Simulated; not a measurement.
# Charge state −1 of Cs_Al in AlN (F-43m), part 2 of 2

Aim: the structure, spin and electronic states of Cs_Al in AlN (F-43m) with charge −1. The model is a cell of 54 host atoms with 1 Al taken out and 1 Cs put in.

Plane-wave PAW DFT, r2SCAN; relaxation and single points of a defect supercell at fixed charge in a uniform background.

So far: The structure; Relaxing the atoms, r2SCAN.

**3. Single point**

Level of this step: plane-wave PAW DFT, r2SCAN; single point of a charged defect supercell on the structure relaxed with r2SCAN; PAW set soft_1.

The relaxed structure is kept and the sampling changed to a 2×2×2 shifted mesh. This run also reports how far each state near the gap is spread, and the spin density at the nuclei.

The sampling is now a 2×2×2 shifted mesh.

Input file qm1_M1.point/input.yaml:

```yaml
crystal:
  checkpoint: "../qm1_M1.relax.run"
  host: checkpoint
total_charge: -1
basis:
  ecutwfc: 500
  xc_grid: 2
hamiltonian:
  xc: r2scan
  pseudopotentials: { kind: paw, paw: { folder: soft_1 } }
kpoints:
  mp_grid: { grid: [2, 2, 2], shift: [0.5, 0.5, 0.5] }
magnetization:
  spin_polarized: true
  initial_magnetization: 1
  spin_locking: { lock_magnetization: hard }
scf:
  occupations: { method: fermi_dirac, width: 0.01 }
  max_iter: 60
output:
  forces: true
  eigenvalues: true
  charged_corrections:
    epsilon: 4.64
    static_epsilon: 8.51
    defect_position: [0.333333, 0.666667, 0.666667]
  eigenstates: { localisation: true }
  populations: true
  efg: {}
checkpoint:
  read: "../qm1_M1.relax.run"
  write: "../qm1_M1.point.run"
  compress: false
  write_wavefunctions: false
  write_every: 100000
```

Run with:

```console
$ dft run input.yaml --threads 4 --pin off --max-ram 7536MiB --backend cpu --events-out ev --progress --plain --runs-dir out
```

Numbers of over 12 decimals in the logs are rounded to 6 here.

The log of the run:

```text
[...]
crystal.checkpoint: the structure is that of <dir>, a `relax` run, at its step 12: its result, under r2scan at a charge of -1 e; 54 atoms read, 0 with a starting moment; crystal.structure_sha256 for this input is
Cs: output.efg is read without spin–orbit coupling, which moves field gradients at and beside such atoms by some per cent and up to a factor of two; PAW files take it under magnetization.noncollinear and magnetization.spin_orbit
[...]
Crystal: 54 atoms, lattice volume = 563.102 Å³
Basis set: ecut = 500 eV, 14331 PW (Γ), exchange–correlation on 144×144×144 points (8 copies of the dense FFT grid, shifted against one another)
Bands: 166, of which v1, the nominal top of the filled ones, is band 112 counted from 1 (111 counted from 0)
Symmetry: 1 space group operations
[...]
k-points: 4 of 8 (time reversal used)
[...]
Stability of the state it starts from, as read at its close in the collinear treatment: not read, because the mixer in use, unlike msr1, does not test its closes by its own steps (another_mixer); its run was given moments
Starting moments: Σ|m| = 1 μB on 54 of 54 sites; this step starts from the density that it was given
[...]
SCF iter  11: F=-30191.209955 eV  HF=-30191.209955 eV  |F-HF|=1.20e-9  |Δ(HF+E_count)|=   6.03e-9  Δρ=8.88e-7 (↑8.32e-7 ↓8.88e-7)  dr2=1.13e-8  dr2_τ=1.26e-10  dr2_m=1.07e-10  M=1.000 μB ∫|m|=1.186 μB  ethr=2.03e-11  ⟨swp⟩=3.5  Hψ=3061  notcnv=0
SCF 1 converged in 11 iterations: F = -30191.209955 eV  dr2 = 1.13e-8
[...]
this state was not tested for a lower state beside it, because the mixer in use, unlike msr1, does not test its closes by its own steps (another_mixer; see scf.mixing.algorithm and scf.lower_state_search)
SCF converged after 11 iterations
Magnetization: 1.0000 μB (112.0000 up, 111.0000 down)
Absolute magnetization: 1.1865 μB (∫|ρ↑−ρ↓|, with the PAW one-centre terms)
[...]
Per-site moments (μB) at R_I (Å): [(-8.161382335776229e-6, 0.779621), (-0.000290847, 0.780320), (-9.72466761852331e-6, 0.779654), [... 51 left out ...]
Free energy (F): -30191.209955 eV
[...]
Internal energy: -30191.209955 eV  (E = F + TS)
E sigma→0 (E₀):  -30191.209955 eV
Fermi energy:    9.652325 (↑ 10.465567, ↓ 9.622659) eV
[...]
--- Forces (eV/Å), atoms counted from 1 ---
  atom   1  Al     0.03147255     0.05295639     0.04703372
  atom   2  N     -0.04462794    -0.04227661    -0.03962082
  [... 10 atoms left out ...]
  atom  13  Al    -0.01559065    -0.00456379     0.07375406
  [... 4 atoms left out ...]
  atom  18  N     -0.13370679     0.05760515    -0.24848491
  [... 4 atoms left out ...]
  atom  23  Al     0.04827522    -0.02856213     0.04331191
  [... 6 atoms left out ...]
  atom  30  N     -0.05632492    -0.25329081    -0.07557823
  atom  31  Al     0.05368609     0.04600573    -0.01424043
  [... 2 atoms left out ...]
  atom  34  N     -0.23380043     0.04771073    -0.12927799
  atom  35  Cs     0.25448647     0.21279689     0.25551010
  atom  36  N     -0.11076512    -0.12735343    -0.11478603
  [... 14 atoms left out ...]
  atom  51  Al     0.06256638     0.00422505    -0.00345333
  [... 1 atom left out ...]
  atom  53  Al    -0.01159459     0.05164660     0.05563962
  [... 1 atom left out ...]
  max |Σ_I F_I| component: 2.73e-2 eV/Å
--- PAW observables at the nuclei: V_zz in 10²¹ V/m², potentials from the cell's mean, atoms counted from 1 ---
  [... 24 lines on atoms farther from the defect left out ...]
  atom  13  Al V_zz =    +1.658119   η = 0.7605   by run symmetry: allowed
            electrostatic potential = -1231.899616 V   contact ρ = 10108.486238 e/Å³   contact ρ_s (e/Å³): all electrons -0.015292, valence -0.015246
  [... 8 lines on atoms farther from the defect left out ...]
  atom  18  N  V_zz =    -3.498517   η = 0.0362   by run symmetry: allowed
[...]
atom  23  Al V_zz =    -2.050559   η = 0.6063   by run symmetry: allowed
[...]
atom  30  N  V_zz =    +4.091662   η = 0.1017   by run symmetry: allowed
[...]
atom  31  Al V_zz =    +1.688059   η = 0.9747   by run symmetry: allowed
[...]
atom  34  N  V_zz =    -3.523923   η = 0.0341   by run symmetry: allowed
[...]
atom  35  Cs V_zz =   +18.610365   η = 0.2347   by run symmetry: allowed
[...]
atom  36  N  V_zz =    -3.638298   η = 0.0043   by run symmetry: allowed
[...]
atom  51  Al V_zz =    +1.668229   η = 0.7750   by run symmetry: allowed
[...]
atom  53  Al V_zz =    +1.686630   η = 0.9849   by run symmetry: allowed
[...]
--- Charged-cell corrections in eV (Makov–Payne, q = -1.000 e, ε = 4.640 of the electrons, 8.510 with the ions) ---
[...]
E_corr1          = +0.542727  (monopole, q²α_M/2εL)
  F Makov-Payne    = n/a  (the rows are of the electrons' constant alone; dft place-levels tells what screens the charge)
[...]
--- Band table (eV; the first three rows and the last of 8) ---
[...]
[... further k-points left out ...]
--- Löwdin populations: 54 sites ---
  site symbol       q [e]    m [muB]
     0     Al      1.8976    -0.0000
     1      N      6.0498    -0.0004
  [... 10 atoms left out ...]
    12     Al      1.9314     0.0017
  [... 4 atoms left out ...]
    17      N      6.1649     0.0789
  [... 4 atoms left out ...]
    22     Al      1.9184    -0.0019
  [... 6 atoms left out ...]
    29      N      5.9604     0.5956
    30     Al      1.9286     0.0017
  [... 2 atoms left out ...]
    33      N      6.1661     0.0756
    34     Cs      7.4927     0.1331
    35      N      6.1735     0.0393
  [... 14 atoms left out ...]
    50     Al      1.9310     0.0018
  [... 1 atom left out ...]
    52     Al      1.9285     0.0018
  [... 1 atom left out ...]
  spilling = 0.009256 (of n_electrons = 223.000000)
```

Run time: 2.1 min. Hardware: 4 threads of Arm Neoverse V1, shared host; peak memory 3 GiB.

In the SCF lines HF is the Harris–Foulkes energy and dr2 the Hartree energy of the density residual, in eV; the loop may stop once dr2 is under the threshold and the program's other checks hold. Hψ counts applications of the Hamiltonian.

Under r2SCAN at a 2×2×2 shifted mesh the largest force component on this structure is 0.26 eV/Å, so it isn't at rest in these settings.

States next to the filling edge at the first k-point, on the run's own zero (eigenstates.tsv). The participation number counts the atoms that a state is spread over, of 54; bands count from 0.

```
spin  band  energy (eV)  occupation  participation  largest share on  share
down   105        7.023        1.00           14.3               N50   0.15
down   106        7.086        1.00           19.7               N36   0.12
down   107        7.096        1.00           20.3               N36   0.13
down   108        8.039        1.00            6.6               N34   0.23
down   109        8.829        1.00            3.8               N36   0.49
down   110        8.894        1.00            5.1               N18   0.30
down   111       10.131        0.00            4.6               N30   0.41
down   112       12.177        0.00           46.2               Al9   0.04
down   113       12.336        0.00           46.4               Al9   0.04
down   114       12.354        0.00           45.6               Al9   0.04
down   115       12.464        0.00           49.9               N40   0.03
  up   106        7.034        1.00           26.0               N36   0.10
  up   107        7.047        1.00           18.9               N36   0.14
  up   108        7.248        1.00            6.4               N30   0.32
  up   109        8.624        1.00            4.3               N36   0.45
  up   110        8.730        1.00            5.1               N34   0.30
  up   111        9.085        1.00            8.5               N18   0.17
  up   112       12.167        0.00           46.3               Al9   0.04
  up   113       12.318        0.00           46.7               Al9   0.04
  up   114       12.349        0.00           45.7               Al9   0.04
  up   115       12.439        0.00           50.1               N40   0.03
  up   116       13.041        0.00           44.0              Al15   0.04
```

Under r2SCAN at the first k-point of a 2×2×2 shifted mesh, the highest filled state is spin up, spread over 8 of 54 atoms, and the lowest empty one, 1.05 eV above it, is spin down, spread over 5 of 54 atoms.

Löwdin populations of the atoms near the centre, and their excess over far atoms of the same element, which can also hold differences between inequivalent host sites (the log counts sites from 0):

```csv
atom,distance from the centre (Å),electrons,excess
Cs35,0.29,7.493,-
N36,2.26,6.174,0.114
N34,2.30,6.166,0.107
N18,2.30,6.165,0.106
N30,2.56,5.960,-0.099
Al23,3.10,1.918,0.026
Al31,3.11,1.929,0.036
Al53,3.11,1.929,0.036
```

The largest moments in the atoms' spheres: N30 0.43, Cs35 0.09, N18 0.06, N34 0.06, N36 0.03, N42 0.03 μB.

Isotropic hyperfine couplings from the contact spin densities (Fermi contact term with core polarisation, no dipolar part), the largest:

```
atom  isotope  distance from the centre (Å)  contact spin density (e/Å³)  A (MHz)
Cs35    133Cs                          0.29                       -0.380    -33.3
 N30      14N                          2.56                        0.574     27.5
Al29     27Al                          3.20                      -0.0694    -12.0
Al25     27Al                          3.19                      -0.0646    -11.2
Al47     27Al                          3.20                      -0.0639    -11.0
Al23     27Al                          3.10                       0.0355      6.1
Al21     27Al                          3.13                       0.0343      5.9
 Al5     27Al                          3.13                       0.0341      5.9
 N18      14N                          2.30                        0.104      5.0
 N34      14N                          2.30                       0.0991      4.7
```

From the caveats of place-levels on the r2SCAN run of this state at a 2×2×2 shifted mesh, each cut to its opening words:

- charge −1 (1 μB): its alignment with the host at atomic sites is doubtful: the mean over the far sites moves by +0.4823 eV from their farther parts to their nearer, more than [...]
- charge −1 (1 μB): flagged: stability check not made

**4. What came out**

```
charge                                                                 : −1
total moment                                                           : 1.00 μB, locked in the input
energy gained in the first finished relaxation of this state as set up : 10.47 eV, from the randomly displaced start
largest displacement from the ideal sites                              : 0.67 Å
neighbours of Cs35                                                     : N 2.28, N 2.38, N 2.39, N 2.44, Al 2.93, Al 2.99, Al 2.99 Å
correction by place-levels, image charge and alignment (r2SCAN)        : -0.22 eV
move of Cs35 off its site                                              : 0.29 Å
highest filled state at the first k-point                              : spin up, spread over 8 of 54 atoms
lowest empty state at the first k-point                                : 1.05 eV above it, spin down, spread over 5 of 54 atoms
largest moment in an atom's sphere                                     : 0.43 μB on N30
```

**Reading.** At charge −1 the cell relaxes by 10.47 eV from its start (a figure that depends in part on that start) in its first finished relaxation; after the last one (r2SCAN) atoms stand up to 0.67 Å from the ideal sites; at the first k-point the highest filled state is spread over 8 of 54 atoms and the lowest empty one lies 1.05 eV above it. place-levels (r2SCAN) holds charge −1 at 1 μB, and puts (0/−1) at 2.39 eV and (−1/−2) at 3.26 eV above the valence top, with a gap of 3.92 eV. The energy fell by 10.466 eV from the randomly displaced start; against the sites as typed, N30 ends farthest off, by 0.67 Å, once the mean shift is taken out. Against a neutral run at the same places, place-levels reads the difference in charge as narrow (1.23 Å where it is widest against the cell, wide from 1.31 Å); the carrier so read can be that of either run. Keep in mind: r2SCAN makes the gap too small and tends to spread out bound carriers; spin–orbit coupling, which can matter with heavy atoms, is left out; force components of up to 0.26 eV/Å remain in a run at the final settings.

[Logs are printed without paths, hosts, clocks, repeated set-up lines and the standing remarks that a program may print on its own settings, such as how far it seeks lower states.]

[Hosts, paths, dates, database ids (printed as entryN), source tags and the programs' standing remarks are cut or masked in the printed files.]

[A defect's name tells the site on which it was built; relaxed atoms can leave that site.]

[For some hosts the program warned that the k-mesh of the response run may be too coarse for force constants and the static dielectric constant; such warnings are not shown here.]
